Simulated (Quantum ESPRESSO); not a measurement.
# Bands by layer and vacuum level of monolayer T-TaS2, strain +3 %, part 2 of 4

How far below the vacuum do the levels of monolayer T-TaS2, strain +3 % lie, and where along the normal do they sit? The plain 1×1 cell leaves out the charge-density wave that the real sheet forms. Spin–orbit coupling is left out of the bands unless a step names it.

Quantum ESPRESSO 7.5; DFT, PBEsol, plane waves, ultrasoft GBRV pseudopotentials, scalar-relativistic.

So far: The structure; Relaxing the atoms.

## 3. Self-consistent run

The self-consistent run comes first.

Contents of scf.in:

```
&control
  calculation = 'scf'
  prefix = 'pes'
  outdir = './tmp'
  pseudo_dir = './pp'
  tprnfor = .true.
/
&system
  ibrav = 0
  nat = 3
  ntyp = 2
  ecutwfc = 40.0
  ecutrho = 200.0
  occupations = 'smearing'
  nbnd = 21
  smearing = 'fd'
  degauss = 0.00147
  nspin = 2
  starting_magnetization(2) = -0.046
/
&electrons
  conv_thr = 1.8e-08
  mixing_beta = 0.3
  electron_maxstep = 120
  mixing_mode = 'local-TF'
/
ATOMIC_SPECIES
S 32.0600 s_pbesol_v1.4.uspp.F.UPF
Ta 180.9479 ta_pbesol_v1.uspp.F.UPF
CELL_PARAMETERS angstrom
 3.450499990 0.000000000 0.000000000
 -1.725249990 2.988219250 0.000000000
 0.000000000 0.000000000 17.929998710
ATOMIC_POSITIONS crystal
S 0.333333510 0.666667010 0.581706670
Ta 0.000000000 0.000000000 0.500000040
S 0.666666720 0.333333450 0.418293390
K_POINTS automatic
12 12 1 0 0 0
```

Run with:

```sh
$ OMP_NUM_THREADS=1 mpirun -n 4 pw.x -nk 4 -in scf.in > scf.out
```

The program printed:

```text
[banner, memory and clock lines left out]
Program PWSCF v.7.5 starts

          URL

     Message from routine setup:
     using ibrav=0 with symmetry is DISCOURAGED, use correct ibrav instead

     G-vector sticks info

     bravais-lattice index     =            0
     lattice parameter (alat)  =       6.5205  a.u.
     unit-cell volume          =    1247.5885 (a.u.)^3
     number of atoms/cell      =            3
     number of atomic types    =            2
     number of electrons       =        25.00
     number of Kohn-Sham states=           21
     kinetic-energy cutoff     =      40.0000  Ry
     charge density cutoff     =     200.0000  Ry
     scf convergence threshold =      1.8E-08
     mixing beta               =       0.3000
     number of iterations used =            8  local-TF  mixing
     Exchange-correlation= SLA  PW   PSX  PSC
                           (   1   4  10   8   0   0   0)

     celldm(1)=   6.520500  celldm(2)=   0.000000  celldm(3)=   0.000000
     celldm(4)=   0.000000  celldm(5)=   0.000000  celldm(6)=   0.000000

     crystal axes: (cart. coord. in units of alat)
               a(1) = (   1.000000   0.000000   0.000000 )
               a(2) = (  -0.500000   0.866025   0.000000 )
               a(3) = (   0.000000   0.000000   5.196348 )

     reciprocal axes: (cart. coord. in units 2 pi/alat)
               b(1) = (  1.000000  0.577351 -0.000000 )
               b(2) = (  0.000000  1.154701  0.000000 )
               b(3) = (  0.000000 -0.000000  0.192443 )

     PseudoPot. # 1 for S  read from file:
     ./pp/s_pbesol_v1.4.uspp.F.UPF
     Pseudo is Ultrasoft + core correction, Zval =  6.0
     Generated by new atomic code, or converted to UPF format
     Using radial grid of  907 points,  6 beta functions with:
                l(1) =   0
                l(2) =   0
                l(3) =   1
                l(4) =   1
                l(5) =   2
                l(6) =   2
     Q(r) pseudized with  8 coefficients,  rinner =    1.300   1.300   1.300
                                                       1.300   1.300

     PseudoPot. # 2 for Ta read from file:
     ./pp/ta_pbesol_v1.uspp.F.UPF
     Pseudo is Ultrasoft + core correction, Zval = 13.0
     Generated by new atomic code, or converted to UPF format
     Using radial grid of  921 points,  7 beta functions with:
                l(1) =   0
                l(2) =   0
                l(3) =   1
                l(4) =   1
                l(5) =   2
                l(6) =   2
                l(7) =   3
     Q(r) pseudized with  6 coefficients,  rinner =    1.300   1.300   1.300
                                                       1.300   1.300   1.300
                                                       1.300

     atomic species   valence    mass     pseudopotential
     S                 6.00    32.06000     S ( 1.00)
     Ta               13.00   180.94790     Ta( 1.00)

     Starting magnetic structure
     atomic species   magnetization
     S               0.000
     Ta             -0.046

     12 Sym. Ops., with inversion, found

   Cartesian axes

     site n.     atom                  positions (alat units)
         1        S      tau(   1) = (   0.0000000   0.5773503   3.0227503  )
         2        Ta     tau(   2) = (   0.0000000   0.0000000   2.5981742  )
         3        S      tau(   3) = (   0.5000000   0.2886751   2.1735980  )

     number of k points=    19  Fermi-Dirac smearing, width (Ry)=  0.0015
                       cart. coord. in units 2pi/alat
        k(    1) = (   0.0000000   0.0000000   0.0000000), wk =   0.0069444
        k(    2) = (   0.0000000   0.0962251   0.0000000), wk =   0.0416667
        k(    3) = (   0.0000000   0.1924502   0.0000000), wk =   0.0416667
        k(    4) = (   0.0000000   0.2886753   0.0000000), wk =   0.0416667
        k(    5) = (   0.0000000   0.3849004   0.0000000), wk =   0.0416667
        k(    6) = (   0.0000000   0.4811254   0.0000000), wk =   0.0416667
        k(    7) = (   0.0000000  -0.5773505   0.0000000), wk =   0.0208333
        k(    8) = (   0.0833333   0.1443376   0.0000000), wk =   0.0416667
        k(    9) = (   0.0833333   0.2405627   0.0000000), wk =   0.0833333
        k(   10) = (   0.0833333   0.3367878   0.0000000), wk =   0.0833333
        k(   11) = (   0.0833333   0.4330129   0.0000000), wk =   0.0833333
        k(   12) = (   0.0833333   0.5292380   0.0000000), wk =   0.0833333
        k(   13) = (   0.1666667   0.2886753   0.0000000), wk =   0.0416667
        k(   14) = (   0.1666667   0.3849004   0.0000000), wk =   0.0833333
        k(   15) = (   0.1666667   0.4811254   0.0000000), wk =   0.0833333
        k(   16) = (   0.1666667   0.5773505   0.0000000), wk =   0.0416667
        k(   17) = (   0.2500000   0.4330129   0.0000000), wk =   0.0416667
        k(   18) = (   0.2500000   0.5292380   0.0000000), wk =   0.0833333
        k(   19) = (   0.3333333   0.5773505   0.0000000), wk =   0.0138889

     Dense  grid:    59715 G-vectors     FFT dimensions: (  30,  30, 160)

     Smooth grid:    42479 G-vectors     FFT dimensions: (  27,  27, 144)

     Generating pointlists ...
     new r_m :   0.2956 (alat units)  1.9276 (a.u.) for type    1
     new r_m :   0.2956 (alat units)  1.9276 (a.u.) for type    2

     Initial potential from superposition of free atoms

     starting charge      24.9989, renormalised to      25.0000

     negative rho (up, down):  4.375E-02 4.800E-02
     Starting wfcs are   21 randomized atomic wfcs

     per-process dynamical memory:    73.5 Mb

     Self-consistent Calculation

     iteration #  1     ecut=    40.00 Ry     beta= 0.30
     Davidson diagonalization with overlap
     ethr =  1.00E-02,  avg # of iterations =  8.5

     Threshold (ethr) on eigenvalues was too large:
     Diagonalizing with lowered threshold

     Davidson diagonalization with overlap
     ethr =  5.53E-04,  avg # of iterations =  2.9

     negative rho (up, down):  4.430E-02 4.735E-02

     total energy              =    -190.02095072 Ry
     estimated scf accuracy    <       0.14505955 Ry

     total magnetization       =    -0.18 Bohr mag/cell
     absolute magnetization    =     0.21 Bohr mag/cell

     iteration #  2     ecut=    40.00 Ry     beta= 0.30
     Davidson diagonalization with overlap
     ethr =  5.80E-04,  avg # of iterations =  1.0

     negative rho (up, down):  4.621E-02 4.651E-02

     total energy              =    -189.99078337 Ry
     estimated scf accuracy    <       0.07675188 Ry

     total magnetization       =    -0.15 Bohr mag/cell
[...]
Davidson diagonalization with overlap
     ethr =  3.89E-08,  avg # of iterations =  4.2

     negative rho (up, down):  4.786E-02 4.786E-02

     total energy              =    -190.00214820 Ry
     estimated scf accuracy    <       0.00000094 Ry

     total magnetization       =    -0.00 Bohr mag/cell
     absolute magnetization    =     0.00 Bohr mag/cell

     iteration # 12     ecut=    40.00 Ry     beta= 0.30
     Davidson diagonalization with overlap
     ethr =  3.76E-09,  avg # of iterations =  3.4

     negative rho (up, down):  4.787E-02 4.786E-02

     total energy              =    -190.00214842 Ry
     estimated scf accuracy    <       0.00000020 Ry

     total magnetization       =     0.00 Bohr mag/cell
     absolute magnetization    =     0.00 Bohr mag/cell

     iteration # 13     ecut=    40.00 Ry     beta= 0.30
     Davidson diagonalization with overlap
     ethr =  8.18E-10,  avg # of iterations =  2.0

     negative rho (up, down):  4.787E-02 4.787E-02

     total energy              =    -190.00214852 Ry
     estimated scf accuracy    <       0.00000004 Ry

     total magnetization       =     0.00 Bohr mag/cell
     absolute magnetization    =     0.00 Bohr mag/cell

     iteration # 14     ecut=    40.00 Ry     beta= 0.30
     Davidson diagonalization with overlap
     ethr =  1.43E-10,  avg # of iterations =  3.6

     negative rho (up, down):  4.787E-02 4.787E-02

     Magnetic moment per site  (integrated on atomic sphere of radius R)
     atom   1 (R=0.296)  charge=  4.3289  magn=  0.0000
     atom   2 (R=0.296)  charge=  9.5591  magn=  0.0002
     atom   3 (R=0.296)  charge=  4.3289  magn=  0.0000

     End of self-consistent calculation

 ------ SPIN UP ------------

          k = 0.0000 0.0000 0.0000 (  5397 PWs)   bands (ev):

   -69.2362 -35.6593 -35.6593 -35.6395 -14.9126 -13.3206  -6.2857  -4.4660
    -4.4660  -2.6825  -1.2636  -1.2636  -0.3265  -0.3265   0.4185   3.8108
     3.8108   4.0018   4.4430   4.7834   4.9123

          k = 0.0000 0.0962 0.0000 (  5379 PWs)   bands (ev):

   -69.2357 -35.6740 -35.6627 -35.6366 -14.8155 -13.3186  -6.1758  -4.6977
    -4.4128  -2.4619  -2.0077  -1.6420  -0.2038   0.0890   0.6390   3.4069
     3.7573   4.2069   4.6220   4.9849   5.4288

          k = 0.0000 0.1925 0.0000 (  5361 PWs)   bands (ev):

   -69.2341 -35.7141 -35.6719 -35.6291 -14.5407 -13.3121  -5.8738  -5.0918
    -4.2870  -3.2364  -2.1717  -2.1561  -0.3763   0.6967   1.0767   2.9955
     3.7023   4.6638   5.0542   5.5254   6.2700

          k = 0.0000 0.2887 0.0000 (  5327 PWs)   bands (ev):

   -69.2321 -35.7685 -35.6844 -35.6187 -14.1429 -13.2937  -5.6473  -5.2257
    -4.3639  -4.1873  -2.4821  -2.2272  -0.6990   1.1649   1.4736   3.1706
     3.7976   5.2669   5.6058   6.2056   6.3260

          k = 0.0000 0.3849 0.0000 (  5328 PWs)   bands (ev):

   -69.2300 -35.8224 -35.6970 -35.6084 -13.7482 -13.2183  -6.0571  -5.2108
    -4.5674  -4.2015  -2.6459  -2.5598  -0.9537   1.4769   1.8175   3.9153
     4.0217   5.2721   5.9891   6.0855   6.6632

          k = 0.0000 0.4811 0.0000 (  5318 PWs)   bands (ev):

   -69.2284 -35.8612 -35.7061 -35.6009 -13.5577 -13.0112  -6.6858  -5.1417
    -4.3330  -4.2773  -2.9999  -2.5074  -1.0913   1.6931   2.0888   4.2262
     4.5284   5.0176   5.2408   7.0284   7.3401

          k = 0.0000-0.5774 0.0000 (  5294 PWs)   bands (ev):

   -69.2279 -35.8753 -35.7094 -35.5979 -13.5237 -12.8829  -6.9510  -4.9831
    -4.4189  -4.3147  -3.0273  -2.4730  -1.1397   1.7818   2.1848   4.3050
     4.5105   4.6671   5.7676   6.8774   8.0593

          k = 0.0833 0.1443 0.0000 (  5365 PWs)   bands (ev):

   -69.2346 -35.7006 -35.6698 -35.6315 -14.6293 -13.3146  -5.9656  -4.9904
    -4.3399  -2.7858  -2.2748  -2.1577  -0.0173   0.2559   1.0259   3.1544
     3.5602   4.5322   4.9208   5.3676   6.1347

          k = 0.0833 0.2406 0.0000 (  5343 PWs)   bands (ev):

[...]
3.4840   5.0379   5.4393   5.9598   6.9147

          k = 0.0833 0.3368 0.0000 (  5338 PWs)   bands (ev):

[...]
3.9347   5.6861   5.9486   6.4408   6.6113

          k = 0.0833 0.4330 0.0000 (  5319 PWs)   bands (ev):

[...]
4.6557   5.2975   5.8618   6.6233   7.1633

          k = 0.0833 0.5292 0.0000 (  5292 PWs)   bands (ev):

[...]
4.6748   5.1550   5.6967   7.3804   7.6177

          k = 0.1667 0.2887 0.0000 (  5331 PWs)   bands (ev):

[...]
3.8511   5.5968   6.0252   6.5300   6.8642

          k = 0.1667 0.3849 0.0000 (  5322 PWs)   bands (ev):

[...]
4.5730   6.1035   6.4333   6.6977   7.0264

          k = 0.1667 0.4811 0.0000 (  5338 PWs)   bands (ev):

[...]
4.9108   5.7793   6.2538   7.1514   7.6286

          k = 0.1667 0.5774 0.0000 (  5314 PWs)   bands (ev):

[...]
4.6991   5.8705   6.0688   7.7583   8.0948

          k = 0.2500 0.4330 0.0000 (  5327 PWs)   bands (ev):

[...]
------ SPIN DOWN ----------

[...]
k = 0.0000-0.5774 0.0000 (  5294 PWs)   bands (ev):

[...]
k = 0.0833 0.5292 0.0000 (  5292 PWs)   bands (ev):

[...]
4.6749   5.1551   5.6969   7.3805   7.6177

          k = 0.1667 0.2887 0.0000 (  5331 PWs)   bands (ev):

[...]
3.8512   5.5968   6.0252   6.5300   6.8644

          k = 0.1667 0.3849 0.0000 (  5322 PWs)   bands (ev):

[...]
4.5731   6.1035   6.4333   6.6978   7.0263

          k = 0.1667 0.4811 0.0000 (  5338 PWs)   bands (ev):

[...]
4.9110   5.7794   6.2540   7.1515   7.6289

          k = 0.1667 0.5774 0.0000 (  5314 PWs)   bands (ev):

   -69.2272 -35.8567 -35.7439 -35.5955 -13.3588 -12.9405  -6.5770  -5.2782
    -4.3899  -4.1231  -3.7473  -3.1240  -0.1189   1.6833   1.7963   3.5790
     4.6992   5.8706   6.0690   7.7583   8.0948

          k = 0.2500 0.4330 0.0000 (  5327 PWs)   bands (ev):

   -69.2277 -35.8342 -35.7516 -35.5978 -13.2289 -13.2204  -6.0094  -5.4852
    -4.5370  -4.0642  -4.0627  -2.9882   0.4423   0.9229   1.9459   3.2009
     4.9272   6.2860   6.7611   6.9187   7.5102

          k = 0.2500 0.5292 0.0000 (  5313 PWs)   bands (ev):

   -69.2270 -35.8361 -35.7739 -35.5940 -13.2062 -13.0321  -6.1340  -5.4500
    -4.8927  -3.9956  -3.8682  -3.3129   0.4363   1.2957   1.7254   3.4587
     4.5941   6.2292   6.8629   7.5337   8.4788

          k = 0.3333 0.5774 0.0000 (  5262 PWs)   bands (ev):

   -69.2267 -35.8092 -35.8092 -35.5925 -13.0823 -13.0822  -5.7181  -5.5042
    -5.5041  -3.7806  -3.7806  -3.6052   0.6653   1.4026   1.4026   3.9556
     3.9556   6.2521   7.8463   7.8464   7.9549

     the Fermi energy is    -0.2231 ev

!    total energy              =    -190.00214853 Ry
     estimated scf accuracy    <          7.4E-10 Ry
     smearing contrib. (-TS)   =      -0.00024689 Ry
     internal energy E=F+TS    =    -190.00190165 Ry

     The total energy is F=E-TS. E is the sum of the following terms:
     one-electron contribution =    -758.41323479 Ry
     hartree contribution      =     378.85070068 Ry
     xc contribution           =     -58.68566657 Ry
     ewald contribution        =     248.24629904 Ry

     total magnetization       =     0.00 Bohr mag/cell
     absolute magnetization    =     0.00 Bohr mag/cell

     convergence has been achieved in  14 iterations

     negative rho (up, down):  4.787E-02 4.787E-02

     Forces acting on atoms (cartesian axes, Ry/au):

     atom    1 type  1   force =    -0.00000000   -0.00000000    0.00691023
     atom    2 type  2   force =     0.00000000    0.00000000    0.00000000
     atom    3 type  1   force =     0.00000000    0.00000000   -0.00691023

     Total force =     0.009773     Total SCF correction =     0.000052

     XML data file, charge density, pseudopotentials, collected wavefunctions

                                        0.00s GPU  (     820 calls)
```

The job ended after 74 s (4 MPI ranks of Intel Xeon at 2.70GHz, shared host; 4.9 min of CPU time).

Numbers from this step:

```
free energy  : -2585.1109 eV
Fermi energy : -0.2231 eV
```

## 4. Planar potential and vacuum level

pp.x writes the bare plus Hartree potential and average.x takes its planar mean, whose flat part in the vacuum is the vacuum level.

Contents of pp.in:

```
&inputpp
  prefix = 'pes'
  outdir = './tmp'
  filplot = 'v.dat'
  plot_num = 11
/
```

Contents of average.in:

```
1
v.dat
1.0
400
3
3.779
```

Run with:

```sh
$ OMP_NUM_THREADS=1 pp.x -in pp.in > pp.out
$ OMP_NUM_THREADS=1 average.x < average.in > average.out
```

The program printed:

```text
[banner, memory and clock lines left out]
Program POST-PROC v.7.5 starts

          URL

     ./tmp/pes.save/

     IMPORTANT: XC functional enforced from input :
     Exchange-correlation= PBESOL
                           (   1   4  10   8   0   0   0)
     Any further DFT definition will be discarded
     Please, verify this is what you really want

     G-vector sticks info

     negative rho (up, down):  4.787E-02 4.787E-02

     Calling punch_plot, plot_num =  11
     Writing data to file  v.dat
     Message from routine chdens:
     namelist plot not found or invalid, exiting

Note: The following floating-point exceptions are signalling: IEEE_DENORMAL
```

Wall time 4.1 s (1 MPI rank).

Numbers from this step:

| Quantity | Value |
| --- | --- |
| work function, upper face | 5.096 eV |
| work function, lower face | 5.096 eV |

From the Fermi level. Table of planar mean, electrostatic potential by z:

```csv
z (Å),"planar mean, electrostatic potential (eV)"
0.0,5.10
0.5,5.10
1.0,5.10
1.5,5.10
2.0,5.10
2.5,5.10
3.0,5.10
3.5,5.10
4.0,5.10
4.5,5.09
5.0,5.08
5.5,5.02
6.0,4.73
6.5,3.27
7.0,-3.45
7.5,-11.7
8.0,-7.98
8.5,-6.74
9.0,-6.83
9.5,-6.68
10.0,-8.72
10.5,-11.3
11.0,-1.93
11.5,3.63
12.0,4.80
12.5,5.04
13.0,5.08
13.5,5.09
14.0,5.10
14.5,5.10
15.0,5.10
15.5,5.10
16.0,5.10
16.5,5.10
17.0,5.10
17.5,5.10
```

[end of part 2 of 4]

[Logs are printed without paths, hosts, clocks, repeated set-up lines and the standing remarks that a program may print on its own settings, such as how far it seeks lower states.]

[Hosts, paths, dates, database ids (printed as entryN), source tags and the programs' standing remarks are cut or masked in the printed files.]

[Maps of the electrostatic potential energy from the unnamed code leave out the sawtooth potential of an applied field or a dipole correction, so their vacuum need not be flat; work functions include it.]
